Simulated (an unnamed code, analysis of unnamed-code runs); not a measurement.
# BaPdF4 (I4/mcm), nudged elastic band: Ba_i by the interstitialcy path (q = +2), part 3 of 4

Wanted: path and barrier of a jump of Ba in BaPdF4 (I4/mcm) at charge +2. The case: Ba_i by the interstitialcy path, in a cell of 48 host atoms with 1 Ba put in.

unnamed code; plane-wave PAW DFT, PBEsol; nudged elastic band between two relaxed defect structures at fixed charge in a uniform background.

So far: The structure; Relaxation of the start point, charge +2; Relaxation of the end point, charge +2.

## Step 4: Nudged elastic band, charge +2

5 movable images are laid between the ends on straight lines. Each image feels the true force across the path and a spring force along it. The highest image is set to climb to the top of the path.

This step: plane-wave PAW DFT, PBEsol; nudged elastic band between two relaxed defect structures at fixed charge in a uniform background.

qp2.neb/input.yaml reads:

```yaml
crystal:
  lattice:
    - [6.15406129, 6.15406129, 0.0]
    - [-6.15406129, 6.15406129, 0.0]
    - [0.0, 0.0, 10.76708783]
  atoms:
    - { symbol: Ba, position: [0.0018668, 0.00089822, 0.68998464] }
    - { symbol: Ba, position: [0.0018767, 0.50087516, 0.24512493] }
    - { symbol: Ba, position: [0.50186927, 0.00071442, 0.24513167] }
    - { symbol: Ba, position: [0.50187119, 0.50071336, 0.74208064] }
    - { symbol: Ba, position: [0.00185952, 0.00089756, 0.30983298] }
    - { symbol: Ba, position: [0.00186835, 0.50087368, 0.75465748] }
    - { symbol: Ba, position: [0.50186959, 0.00070706, 0.75466116] }
    - { symbol: Ba, position: [0.50188142, 0.50071034, 0.25768776] }
    - { symbol: Pd, position: [0.25680722, 0.25672307, 0.49989104] }
    - { symbol: Pd, position: [0.25219232, 0.74050894, -0.00011994] }
    - { symbol: Pd, position: [0.75153713, 0.26100969, -0.00010581] }
    - { symbol: Pd, position: [0.74694318, 0.74485787, 0.49989297] }
    - { symbol: Pd, position: [0.26208754, 0.25107899, -9.062e-05] }
    - { symbol: Pd, position: [0.25780679, 0.74587021, 0.49988637] }
    - { symbol: Pd, position: [0.74594103, 0.25574195, 0.49989554] }
    - { symbol: Pd, position: [0.74159474, 0.75042411, -0.00010821] }
    - { symbol: F, position: [0.1004251, 0.2341564, 0.13138375] }
    - { symbol: F, position: [0.0954319, 0.73751902, 0.62686594] }
    - { symbol: F, position: [0.58717383, 0.24571224, 0.62816473] }
    - { symbol: F, position: [0.58175787, 0.74617077, 0.12620127] }
    - { symbol: F, position: [0.1004209, 0.23418852, 0.86844648] }
    - { symbol: F, position: [0.09538466, 0.7374984, 0.37294911] }
    - { symbol: F, position: [0.5870683, 0.24571569, 0.37171149] }
    - { symbol: F, position: [0.58180197, 0.74617408, 0.87354318] }
    - { symbol: F, position: [0.42189088, 0.25524696, 0.87356625] }
    - { symbol: F, position: [0.41661866, 0.75569601, 0.3716412] }
    - { symbol: F, position: [0.90828045, 0.26428625, 0.37289761] }
    - { symbol: F, position: [0.90326334, 0.76740906, 0.8684325] }
    - { symbol: F, position: [0.24684284, 0.41550396, 0.37162922] }
    - { symbol: F, position: [0.23522189, 0.90217834, 0.86841717] }
    - { symbol: F, position: [0.74734814, 0.42082218, 0.8735596] }
    - { symbol: F, position: [0.73851015, 0.90723674, 0.37292489] }
    - { symbol: F, position: [0.42190645, 0.25523189, 0.12623899] }
    - { symbol: F, position: [0.41668354, 0.75572114, 0.62807996] }
    - { symbol: F, position: [0.90838005, 0.26428826, 0.62680873] }
    - { symbol: F, position: [0.90321578, 0.7674336, 0.13138794] }
    - { symbol: F, position: [0.24685038, 0.41559737, 0.62807607] }
    - { symbol: F, position: [0.23523626, 0.90215333, 0.13135628] }
    - { symbol: F, position: [0.74735786, 0.42082537, 0.12622896] }
    - { symbol: F, position: [0.73852849, 0.90726652, 0.62683921] }
    - { symbol: F, position: [0.26530338, 0.09437691, 0.62688321] }
    - { symbol: F, position: [0.25642092, 0.58068704, 0.1262071] }
    - { symbol: F, position: [0.76845582, 0.09935026, 0.13136698] }
    - { symbol: F, position: [0.75685143, 0.58604328, 0.62813214] }
    - { symbol: F, position: [0.26530222, 0.0942953, 0.37296597] }
    - { symbol: F, position: [0.25641994, 0.58070313, 0.87354008] }
    - { symbol: F, position: [0.76847495, 0.0993434, 0.86842978] }
    - { symbol: F, position: [0.75684141, 0.58600938, 0.37168249] }
    - { symbol: Ba, position: [0.00186142, 0.00075789, 0.99991041] }
total_charge: 2
basis:
  ecutwfc: 420
  xc_grid: 2
hamiltonian:
  xc: pbesol
kpoints:
  mp_grid: { grid: [1, 1, 1] }
scf:
  occupations: { method: fermi_dirac, width: 0.01 }
  max_iter: 60
output:
  forces: true
neb:
  images: 5
  f_tol: 0.03
  climbing: true
  initial_path: linear
  max_iterations: 45
  order_check: false
  final_atoms:
    - { symbol: Ba, position: [0.00217621, 0.00075846, 0.50444217] }
    - { symbol: Ba, position: [0.0022111, 0.50110506, 0.25930064] }
[... 7 atom lines left out ...]
    - { symbol: Pd, position: [0.2572473, 0.74508657, 0.00444882] }
    - { symbol: Pd, position: [0.74726532, 0.25697671, 0.00444759] }
[... 1 atom line left out ...]
    - { symbol: Pd, position: [0.25822971, 0.25613511, 0.00444876] }
[... 3 atom lines left out ...]
    - { symbol: F, position: [0.09590411, 0.26467132, 0.13144825] }
[... 3 atom lines left out ...]
    - { symbol: F, position: [0.09569539, 0.26472891, 0.87762465] }
[... 6 atom lines left out ...]
    - { symbol: F, position: [0.90888536, 0.73786659, 0.87755077] }
[... 1 atom line left out ...]
    - { symbol: F, position: [0.26567783, 0.9074079, 0.87743108] }
[... 7 atom lines left out ...]
    - { symbol: F, position: [0.26565123, 0.90762754, 0.13129322] }
[... 2 atom lines left out ...]
    - { symbol: F, position: [0.23550714, 0.09918496, 0.63596382] }
[... 5 atom lines left out ...]
    - { symbol: F, position: [0.73883798, 0.09454414, 0.87753192] }
[... 1 atom line left out ...]
    - { symbol: Ba, position: [0.00237529, 0.00130807, 0.81436191] }
```

On the command line:

```
> dft run input.yaml --threads 4 --pin off --max-ram 7536MiB --backend cpu --events-out ev --progress --plain --runs-dir out
```

Numbers of over 12 decimals in the logs are rounded to 6 here.

The log of the run:

```text
[...]
Warning: neb: disabling space-group detection — the band's intermediate images generally break the endpoint symmetry, so no spatial operation reduces the k-mesh or symmetrises the density, except that a semilocal band can use its path's symmetry ahead of [...]
[...]
parallel-image band execution: 4 concurrent image workers
NEB image 0
Crystal: 49 atoms, lattice volume = 815.552 Å³
Basis set: ecut = 420 eV, 15979 PW (Γ), exchange–correlation on 120×120×144 points (8 copies of the dense FFT grid, shifted against one another)
Bands: 277, of which v1, the nominal top of the filled ones, is band 228 counted from 1 (227 counted from 0)
Symmetry: 1 space group operations
k-points: 1
[...]
SCF iter   1: F=—  HF=-133682.547882 eV  |F-HF|=—  |Δ(HF+E_count)|=         —  Δρ=9.20e-3  dr2=6.42e-1  ethr=1.77e-3  ⟨swp⟩=7.0  Hψ=1161  notcnv=0  defer=7
[...]
SCF iter  11: F=-133682.450570 eV  HF=-133682.450570 eV  |F-HF|=2.64e-8  |Δ(HF+E_count)|=   8.69e-8  Δρ=1.21e-6  dr2=1.89e-8  ethr=2.19e-11  ⟨swp⟩=5.0  Hψ=994  notcnv=0
SCF 1 converged in 11 iterations: F = -133682.450570 eV  dr2 = 1.89e-8
[...]
NSCF: frozen V_eff on 1 k-points
NEB image 6
SCF iter   1: F=—  HF=-133682.549130 eV  |F-HF|=—  |Δ(HF+E_count)|=         —  Δρ=9.20e-3  dr2=6.44e-1  ethr=1.77e-3  ⟨swp⟩=7.0  Hψ=1153  notcnv=0  defer=7
[...]
SCF iter  11: F=-133682.450504 eV  HF=-133682.450504 eV  |F-HF|=2.49e-8  |Δ(HF+E_count)|=   7.48e-8  Δρ=1.12e-6  dr2=1.75e-8  ethr=2.19e-11  ⟨swp⟩=5.0  Hψ=962  notcnv=0
SCF 2 converged in 11 iterations: F = -133682.450504 eV  dr2 = 1.75e-8
[...]
NEB end point (image 0): max|allowed force component| = 3.065e-3 eV/Å (the criterion of neb.relax_end_points is 1.000e-2)
NEB end point (image 6): max|allowed force component| = 8.082e-3 eV/Å (the criterion of neb.relax_end_points is 1.000e-2)
NEB image 1
SCF iter   1: F=—  HF=-133682.162868 eV  |F-HF|=—  |Δ(HF+E_count)|=         —  Δρ=9.05e-3  dr2=5.98e-1  ethr=1.77e-3  ⟨swp⟩=6.0  Hψ=1079  notcnv=0  defer=22
[...]
SCF iter  11: F=-133682.077513 eV  HF=-133682.077513 eV  |F-HF|=1.02e-8  |Δ(HF+E_count)|=   9.28e-9  Δρ=1.21e-6  dr2=1.34e-8  ethr=2.19e-11  ⟨swp⟩=3.0  Hψ=932  notcnv=0
SCF 3 converged in 11 iterations: F = -133682.077513 eV  dr2 = 1.34e-8
NEB image 2
SCF iter   1: F=—  HF=-133681.454490 eV  |F-HF|=—  |Δ(HF+E_count)|=         —  Δρ=8.95e-3  dr2=5.66e-1  ethr=1.77e-3  ⟨swp⟩=7.0  Hψ=1155  notcnv=0  defer=4
[...]
SCF iter  11: F=-133681.373242 eV  HF=-133681.373242 eV  |F-HF|=1.05e-8  |Δ(HF+E_count)|=   1.72e-8  Δρ=9.37e-7  dr2=8.53e-9  ethr=2.19e-11  ⟨swp⟩=4.0  Hψ=958  notcnv=0
SCF 4 converged in 11 iterations: F = -133681.373242 eV  dr2 = 8.53e-9
NEB image 3
SCF iter   1: F=—  HF=-133681.104973 eV  |F-HF|=—  |Δ(HF+E_count)|=         —  Δρ=8.93e-3  dr2=5.58e-1  ethr=1.77e-3  ⟨swp⟩=6.0  Hψ=1079  notcnv=0  defer=19
[...]
SCF iter  11: F=-133681.025113 eV  HF=-133681.025113 eV  |F-HF|=1.03e-8  |Δ(HF+E_count)|=   1.80e-8  Δρ=8.73e-7  dr2=6.04e-9  ethr=2.19e-11  ⟨swp⟩=4.0  Hψ=889  notcnv=0
SCF 5 converged in 11 iterations: F = -133681.025113 eV  dr2 = 6.04e-9
NEB image 4
SCF iter   1: F=—  HF=-133681.454694 eV  |F-HF|=—  |Δ(HF+E_count)|=         —  Δρ=8.95e-3  dr2=5.67e-1  ethr=1.77e-3  ⟨swp⟩=7.0  Hψ=1155  notcnv=0  defer=5
[...]
SCF iter  11: F=-133681.373251 eV  HF=-133681.373251 eV  |F-HF|=9.75e-9  |Δ(HF+E_count)|=   1.74e-8  Δρ=9.48e-7  dr2=9.07e-9  ethr=2.19e-11  ⟨swp⟩=4.0  Hψ=957  notcnv=0
SCF 6 converged in 11 iterations: F = -133681.373251 eV  dr2 = 9.07e-9
NEB image 5
SCF iter   1: F=—  HF=-133682.163820 eV  |F-HF|=—  |Δ(HF+E_count)|=         —  Δρ=9.06e-3  dr2=6.00e-1  ethr=1.77e-3  ⟨swp⟩=6.0  Hψ=1079  notcnv=0  defer=22
[...]
SCF iter  11: F=-133682.077700 eV  HF=-133682.077700 eV  |F-HF|=5.82e-9  |Δ(HF+E_count)|=   7.25e-9  Δρ=1.32e-6  dr2=1.49e-8  ethr=2.19e-11  ⟨swp⟩=4.0  Hψ=959  notcnv=0
SCF 7 converged in 11 iterations: F = -133682.077700 eV  dr2 = 1.49e-8
NEB iter   1: max|band force component| = 1.695e0 eV/Å  barrier→ = 1.4255 eV  barrier← = 1.4254 eV  Δτ_max = 0.1978 Å  (77 SCF iters)
NEB image 1
[...]
SCF iter  11: F=-133682.151199 eV  HF=-133682.151199 eV  |F-HF|=1.09e-8  |Δ(HF+E_count)|=   2.07e-8  Δρ=1.31e-6  dr2=1.15e-8  ethr=2.19e-11  ⟨swp⟩=4.0  Hψ=935  notcnv=0
SCF 8 converged in 11 iterations: F = -133682.151199 eV  dr2 = 1.15e-8
NEB image 2
[...]
SCF iter  11: F=-133681.988598 eV  HF=-133681.988598 eV  |F-HF|=2.07e-8  |Δ(HF+E_count)|=   5.70e-8  Δρ=1.47e-6  dr2=1.49e-8  ethr=2.19e-11  ⟨swp⟩=6.0  Hψ=988  notcnv=0
SCF 9 converged in 11 iterations: F = -133681.988598 eV  dr2 = 1.49e-8
NEB image 3
[...]
SCF iter  11: F=-133681.963214 eV  HF=-133681.963214 eV  |F-HF|=3.26e-8  |Δ(HF+E_count)|=   1.47e-7  Δρ=1.72e-6  dr2=2.41e-8  ethr=2.19e-11  ⟨swp⟩=5.0  Hψ=991  notcnv=0
SCF 10 converged in 11 iterations: F = -133681.963214 eV  dr2 = 2.41e-8
NEB image 4
[...]
SCF iter  11: F=-133681.994520 eV  HF=-133681.994520 eV  |F-HF|=1.95e-8  |Δ(HF+E_count)|=   5.35e-8  Δρ=1.44e-6  dr2=1.44e-8  ethr=2.19e-11  ⟨swp⟩=4.0  Hψ=956  notcnv=0
SCF 11 converged in 11 iterations: F = -133681.994520 eV  dr2 = 1.44e-8
NEB image 5
[...]
SCF iter  11: F=-133682.157518 eV  HF=-133682.157518 eV  |F-HF|=1.09e-8  |Δ(HF+E_count)|=   1.84e-8  Δρ=1.30e-6  dr2=1.14e-8  ethr=2.19e-11  ⟨swp⟩=4.0  Hψ=935  notcnv=0
SCF 12 converged in 11 iterations: F = -133682.157518 eV  dr2 = 1.14e-8
NEB iter   2: max|band force component| = 1.508e0 eV/Å  barrier→ = 0.4874 eV  barrier← = 0.4873 eV  Δτ_max = 0.1989 Å  (55 SCF iters)
NEB image 1
[...]
SCF iter  11: F=-133682.322777 eV  HF=-133682.322777 eV  |F-HF|=1.57e-8  |Δ(HF+E_count)|=   5.98e-8  Δρ=8.30e-7  dr2=9.57e-9  ethr=2.19e-11  ⟨swp⟩=4.0  Hψ=772  notcnv=0
SCF 13 converged in 11 iterations: F = -133682.322777 eV  dr2 = 9.57e-9
NEB image 2
[...]
SCF iter  11: F=-133682.206981 eV  HF=-133682.206981 eV  |F-HF|=3.56e-8  |Δ(HF+E_count)|=   2.85e-8  Δρ=1.28e-6  dr2=1.92e-8  ethr=2.19e-11  ⟨swp⟩=3.0  Hψ=936  notcnv=0
SCF 14 converged in 11 iterations: F = -133682.206981 eV  dr2 = 1.92e-8
NEB image 3
[...]
SCF iter  11: F=-133682.197139 eV  HF=-133682.197139 eV  |F-HF|=1.44e-8  |Δ(HF+E_count)|=   2.42e-8  Δρ=2.09e-6  dr2=2.85e-8  ethr=2.19e-11  ⟨swp⟩=5.0  Hψ=991  notcnv=0
[...]
NEB iter   4: max|band force component| = 1.788e-1 eV/Å  barrier→ = 0.1838 eV  barrier← = 0.1837 eV  CI = image 4  Δτ_max = 0.0797 Å  (46 SCF iters)
[...]
NEB iter   5: max|band force component| = 1.727e-1 eV/Å  barrier→ = 0.1681 eV  barrier← = 0.1681 eV  CI = image 2  Δτ_max = 0.0358 Å  (45 SCF iters)
[...]
NEB iter   6: max|band force component| = 5.372e-2 eV/Å  barrier→ = 0.1642 eV  barrier← = 0.1642 eV  CI = image 4  Δτ_max = 0.0224 Å  (42 SCF iters)
NEB image 1
[...]
SCF iter   7: F=-133682.374561 eV  HF=-133682.374561 eV  |F-HF|=2.01e-8  |Δ(HF+E_count)|=   4.34e-8  Δρ=3.03e-6  dr2=6.15e-8  ethr=2.19e-11  ⟨swp⟩=4.0  Hψ=1266  notcnv=0
SCF 33 converged in 7 iterations: F = -133682.374561 eV  dr2 = 6.15e-8
NEB image 2
[...]
SCF iter   7: F=-133682.288018 eV  HF=-133682.288018 eV  |F-HF|=2.17e-8  |Δ(HF+E_count)|=   2.77e-8  Δρ=2.57e-6  dr2=4.53e-8  ethr=2.19e-11  ⟨swp⟩=4.0  Hψ=1074  notcnv=0
SCF 34 converged in 7 iterations: F = -133682.288018 eV  dr2 = 4.53e-8
NEB image 3
[...]
SCF iter   8: F=-133682.333838 eV  HF=-133682.333838 eV  |F-HF|=2.97e-8  |Δ(HF+E_count)|=   9.55e-8  Δρ=2.18e-6  dr2=3.62e-8  ethr=2.19e-11  ⟨swp⟩=5.0  Hψ=991  notcnv=0
SCF 35 converged in 8 iterations: F = -133682.333838 eV  dr2 = 3.62e-8
NEB image 4
[...]
SCF iter   8: F=-133682.287362 eV  HF=-133682.287362 eV  |F-HF|=1.79e-8  |Δ(HF+E_count)|=   4.63e-8  Δρ=1.57e-6  dr2=1.87e-8  ethr=2.19e-11  ⟨swp⟩=5.0  Hψ=925  notcnv=0
SCF 36 converged in 8 iterations: F = -133682.287362 eV  dr2 = 1.87e-8
NEB image 5
[...]
SCF iter   7: F=-133682.380425 eV  HF=-133682.380425 eV  |F-HF|=1.50e-8  |Δ(HF+E_count)|=   1.39e-7  Δρ=2.22e-6  dr2=3.43e-8  ethr=2.19e-11  ⟨swp⟩=5.0  Hψ=979  notcnv=0
SCF 37 converged in 7 iterations: F = -133682.380425 eV  dr2 = 3.43e-8
NEB image 1
[...]
NEB image 2
[...]
NEB image 3
[...]
NEB image 5
[...]
NEB image 4
[...]
the band table was solved once a step of the walk had ended and its energy, with any forces and stress, was formed, with the checks that follow a solve (845 applications of the Hamiltonian). They found nothing against the state; [...]
NEB iter   7: max|band force component| = 2.754e-2 eV/Å  barrier→ = 0.1632 eV  barrier← = 0.1631 eV  CI = image 4  Δτ_max = 0.0000 Å  (37 SCF iters)
SCF converged after 8 iterations
Free energy (F): -133682.287362 eV
[...]
Internal energy: -133682.287362 eV  (E = F + TS)
E sigma→0 (E₀):  -133682.287362 eV
Fermi energy:    7.267664 eV
[...]
--- Forces (eV/Å), atoms counted from 1 ---
  atom   1  Ba    -0.00009259    -0.00005598     0.01724231
  atom   2  Ba     0.00002688    -0.00000317    -0.00046666
  [... 7 atoms left out ...]
  atom  10  Pd    -0.01313391     0.00667300     0.00570524
  [... 2 atoms left out ...]
  atom  13  Pd    -0.00655652    -0.01306258     0.00567317
  [... 3 atoms left out ...]
  atom  17  F     -0.00173956     0.00504781    -0.00569450
  [... 3 atoms left out ...]
  atom  21  F      0.00157436     0.01152560    -0.00108191
  [... 6 atoms left out ...]
  atom  28  F     -0.00140745    -0.01165812    -0.00095019
  [... 1 atom left out ...]
  atom  30  F      0.01152028    -0.00132540    -0.00090440
  [... 10 atoms left out ...]
  atom  41  F     -0.00275250    -0.00554754    -0.00156657
  [... 5 atoms left out ...]
  atom  47  F     -0.01161398     0.00154551    -0.00097051
  [... 1 atom left out ...]
  atom  49  Ba    -0.00008949    -0.00012477     0.00022764
  max |Σ_I F_I| component: 6.00e-5 eV/Å
--- Band table (eV) ---
[...]
this run last wrote the band of iteration 7 to <dir>
--- NEB band (7 images, 7 band iterations, 357 SCF iterations) ---
  forward barrier  = 0.163208 eV
  backward barrier = 0.163142 eV
  lagrangian_above_aufbau_ev (what the smearing adds, to first order; not taken off the barriers): saddle image -0.000000 eV, end points -0.000000 and -0.000000 eV
  climbing image's point = of an order that was not read
  energies are F+E_penalty+E_count in eV, relative to image 0
  image     s (Å)  Δ vs image 0  max|band force component| (eV/Å)
      0    0.0000      0.000000                                 —
      1    0.7122      0.076009                          1.221e-2
      2    1.4244      0.162552                          2.314e-2
      3    2.1367      0.116732                          2.754e-2
  *   4    2.8490      0.163208                          1.599e-2
      5    3.5339      0.070145                          2.087e-2
      6    4.2188      0.000066                                 —
  climbing-image geometry (image 4):
  cell:  # Å, volume = 815.5524 Å³
    - [6.15406129, 6.15406129, 0.0]
    - [-6.15406129, 6.15406129, 0.0]
    - [0.0, 0.0, 10.76708783]
  atoms:
    - { symbol: Ba, position: [0.002116, 0.000919, 0.545057] }
    - { symbol: Ba, position: [0.002141, 0.500925, 0.254555] }
    - { symbol: Ba, position: [0.502139, 0.000926, 0.254547] }
    - { symbol: Ba, position: [0.502119, 0.500954, 0.757683] }
    - { symbol: Ba, position: [0.002134, 0.000919, 0.231738] }
    - { symbol: Ba, position: [0.002113, 0.500954, 0.746735] }
    - { symbol: Ba, position: [0.502129, 0.000950, 0.746733] }
    - { symbol: Ba, position: [0.502140, 0.500928, 0.249665] }
    - { symbol: Pd, position: [0.253891, 0.261678, 0.504190] }
    - { symbol: Pd, position: [0.257332, 0.742824, 0.002817] }
    - { symbol: Pd, position: [0.746932, 0.259043, 0.002822] }
    - { symbol: Pd, position: [0.750343, 0.740173, 0.504156] }
    - { symbol: Pd, position: [0.260253, 0.256158, 0.002835] }
    - { symbol: Pd, position: [0.262886, 0.749158, 0.504160] }
    - { symbol: Pd, position: [0.741379, 0.252705, 0.504178] }
    - { symbol: Pd, position: [0.744036, 0.745749, 0.002814] }
    - { symbol: F, position: [0.084961, 0.249682, 0.120136] }
    - { symbol: F, position: [0.112546, 0.755243, 0.642418] }
    - { symbol: F, position: [0.571431, 0.256912, 0.621706] }
    - { symbol: F, position: [0.594465, 0.756362, 0.138109] }
    - { symbol: F, position: [0.109041, 0.267086, 0.867376] }
    - { symbol: F, position: [0.087792, 0.768348, 0.385204] }
    - { symbol: F, position: [0.592293, 0.250453, 0.368654] }
    - { symbol: F, position: [0.576160, 0.751379, 0.882930] }
    - { symbol: F, position: [0.428114, 0.250537, 0.882940] }
    - { symbol: F, position: [0.411976, 0.751406, 0.368638] }
    - { symbol: F, position: [0.916469, 0.233491, 0.385223] }
    - { symbol: F, position: [0.895230, 0.734902, 0.867333] }
    - { symbol: F, position: [0.251676, 0.410744, 0.368650] }
    - { symbol: F, position: [0.268213, 0.893972, 0.867307] }
    - { symbol: F, position: [0.752540, 0.426919, 0.882937] }
    - { symbol: F, position: [0.769551, 0.915256, 0.385193] }
    - { symbol: F, position: [0.409836, 0.245486, 0.138115] }
    - { symbol: F, position: [0.432828, 0.744985, 0.621692] }
    - { symbol: F, position: [0.891718, 0.246606, 0.642444] }
    - { symbol: F, position: [0.919333, 0.752176, 0.120110] }
    - { symbol: F, position: [0.258075, 0.431638, 0.621705] }
    - { symbol: F, position: [0.250871, 0.918166, 0.120073] }
    - { symbol: F, position: [0.757577, 0.408613, 0.138113] }
    - { symbol: F, position: [0.756414, 0.890525, 0.642405] }
    - { symbol: F, position: [0.247758, 0.111361, 0.642474] }
    - { symbol: F, position: [0.246700, 0.593293, 0.138139] }
    - { symbol: F, position: [0.753395, 0.083746, 0.120117] }
    - { symbol: F, position: [0.746153, 0.570241, 0.621698] }
    - { symbol: F, position: [0.234706, 0.086575, 0.385241] }
    - { symbol: F, position: [0.251710, 0.574921, 0.882963] }
    - { symbol: F, position: [0.736051, 0.107839, 0.867351] }
    - { symbol: F, position: [0.752610, 0.591070, 0.368645] }
    - { symbol: Ba, position: [0.002173, 0.000985, 0.889556] }
```

It took 6.2 min on 4 threads of Arm Neoverse V2, shared host; peak memory 3.1 GiB.

The path, image by image:

```csv
image,path (Å),energy (eV),"Ba49: x, y, z (Å)"
0,0.000,0.0000,"0.007, 0.016, 10.766"
1,0.712,0.0760,"0.007, 0.017, 10.540"
2,1.424,0.1626,"0.007, 0.018, 10.311"
3,2.137,0.1167,"0.007, 0.018, 10.033"
4,2.849,0.1632,"0.007, 0.019, 9.578"
5,3.534,0.0701,"0.007, 0.020, 9.071"
6,4.219,0.0001,"0.007, 0.023, 8.768"
```

This step gave:

| Item | Value |
| --- | --- |
| free energy | -133682.2874 eV |
| barrier forward | 0.1632 eV |
| barrier backward | 0.1631 eV |
| end less start | 6.62e-5 eV |
| hop length | 1.998 Å |

Track of the atom that was set to move:

```csv
image,x (Å),y (Å),z (Å),nearest neighbour,distance (Å)
0,0.007,0.016,10.77,F,2.62
1,0.007,0.017,10.54,F,2.592
2,0.007,0.018,10.31,F,2.566
3,0.007,0.018,10.03,F,2.544
4,0.007,0.019,9.578,F,2.507
5,0.007,0.02,9.071,F,2.509
6,0.007,0.023,8.768,F,2.526
```

The band met its tolerance of 0.03 eV/Å after 7 iterations, with image 4 on top (the start counts as 0). Ba49, which moves farthest between the ends, has 8 F at 2.62 Å nearest at the start and 4 F at 2.51 Å at the top. The path has 2 maxima, and only the highest was climbed; it lies 0.05 eV above the dip at image 3.

[end of part 3 of 4]

[Logs are printed without paths, hosts, clocks, repeated set-up lines and the standing remarks that a program may print on its own settings, such as how far it seeks lower states.]

[Hosts, paths, dates, database ids (printed as entryN), source tags and the programs' standing remarks are cut or masked in the printed files.]
